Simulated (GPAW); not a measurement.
An input for GPAW 26.7.0 (CdTe (P6_3mc)):

```python
import json
import numpy as np
from gpaw.mpi import world
from gpaw import GPAW
from gpaw.spinorbit import soc_eigenstates

path = [[0.000000, 0.000000, 0.000000],
    [0.062500, 0.000000, 0.000000],
    [0.125000, 0.000000, 0.000000],
    [0.187500, 0.000000, 0.000000],
    [0.250000, 0.000000, 0.000000],
    [0.312500, 0.000000, 0.000000],
    [0.375000, 0.000000, 0.000000],
    [0.437500, 0.000000, 0.000000],
    [0.500000, 0.000000, 0.000000],
    [0.479167, 0.041667, 0.000000],
    [0.458333, 0.083333, 0.000000],
    [0.437500, 0.125000, 0.000000],
    [0.416667, 0.166667, 0.000000],
    [0.395833, 0.208333, 0.000000],
    [0.375000, 0.250000, 0.000000],
    [0.354167, 0.291667, 0.000000],
    [0.333333, 0.333333, 0.000000],
    [0.291667, 0.291667, 0.000000],
    [0.250000, 0.250000, 0.000000],
    [0.208333, 0.208333, 0.000000],
    [0.166667, 0.166667, 0.000000],
    [0.125000, 0.125000, 0.000000],
    [0.083333, 0.083333, 0.000000],
    [0.041667, 0.041667, 0.000000],
    [0.000000, 0.000000, 0.000000],
    [0.000000, 0.000000, 0.062500],
    [0.000000, 0.000000, 0.125000],
    [0.000000, 0.000000, 0.187500],
    [0.000000, 0.000000, 0.250000],
    [0.000000, 0.000000, 0.312500],
    [0.000000, 0.000000, 0.375000],
    [0.000000, 0.000000, 0.437500],
    [0.000000, 0.000000, 0.500000],
    [0.062500, 0.000000, 0.500000],
    [0.125000, 0.000000, 0.500000],
    [0.187500, 0.000000, 0.500000],
    [0.250000, 0.000000, 0.500000],
    [0.312500, 0.000000, 0.500000],
    [0.375000, 0.000000, 0.500000],
    [0.437500, 0.000000, 0.500000],
    [0.500000, 0.000000, 0.500000],
    [0.479167, 0.041667, 0.500000],
    [0.458333, 0.083333, 0.500000],
    [0.437500, 0.125000, 0.500000],
    [0.416667, 0.166667, 0.500000],
    [0.395833, 0.208333, 0.500000],
    [0.375000, 0.250000, 0.500000],
    [0.354167, 0.291667, 0.500000],
    [0.333333, 0.333333, 0.500000],
    [0.291667, 0.291667, 0.500000],
    [0.250000, 0.250000, 0.500000],
    [0.208333, 0.208333, 0.500000],
    [0.166667, 0.166667, 0.500000],
    [0.125000, 0.125000, 0.500000],
    [0.083333, 0.083333, 0.500000],
    [0.041667, 0.041667, 0.500000],
    [0.000000, 0.000000, 0.500000],
    [0.500000, 0.000000, 0.500000],
    [0.500000, 0.000000, 0.437500],
    [0.500000, 0.000000, 0.375000],
    [0.500000, 0.000000, 0.312500],
    [0.500000, 0.000000, 0.250000],
    [0.500000, 0.000000, 0.187500],
    [0.500000, 0.000000, 0.125000],
    [0.500000, 0.000000, 0.062500],
    [0.500000, -0.000000, 0.000000],
    [0.333333, 0.333333, 0.500000],
    [0.333333, 0.333333, 0.437500],
    [0.333333, 0.333333, 0.375000],
    [0.333333, 0.333333, 0.312500],
    [0.333333, 0.333333, 0.250000],
    [0.333333, 0.333333, 0.187500],
    [0.333333, 0.333333, 0.125000],
    [0.333333, 0.333333, 0.062500],
    [0.333333, 0.333333, 0.000000]]
calc = GPAW('gs.gpw').fixed_density(kpts=path,
    symmetry='off',
    nbands=28,
    convergence={'bands': 24},
    txt='bands.txt')
res = {}
kpts = calc.get_ibz_k_points()
res['kpts'] = kpts
res['eigenvalues'] = [calc.get_eigenvalues(kpt=k) for k in range(len(kpts))]
res['n_electrons'] = calc.get_number_of_electrons()
res['soc'] = soc_eigenstates(calc).eigenvalues()

if world.rank == 0:
    with open('result.json', 'w') as f:
        json.dump(res, f, default=lambda x: x.tolist())
```

```sh
mpirun -n 4 gpaw python run.py
```

How long will it take on 4 MPI ranks of Intel Xeon 6975P-C (Granite Rapids), shared host, and how much memory?

It took 19 s; on shared hardware allow 9.6 s to 39 s. Peak host memory was 0.95 GiB.

[Paths, hosts, dates, memory and timing lines, banners, echoed tables and standing remarks are left out of the program output.]

[Logs are printed without paths, hosts, clocks, repeated set-up lines and the standing remarks that a program may print on its own settings, such as how far it seeks lower states.]

[Runs of the session that timed out or met a known fault of the program may be left out.]

[Hosts, paths, dates, database ids (printed as entryN), source tags and the programs' standing remarks are cut or masked in the printed files.]
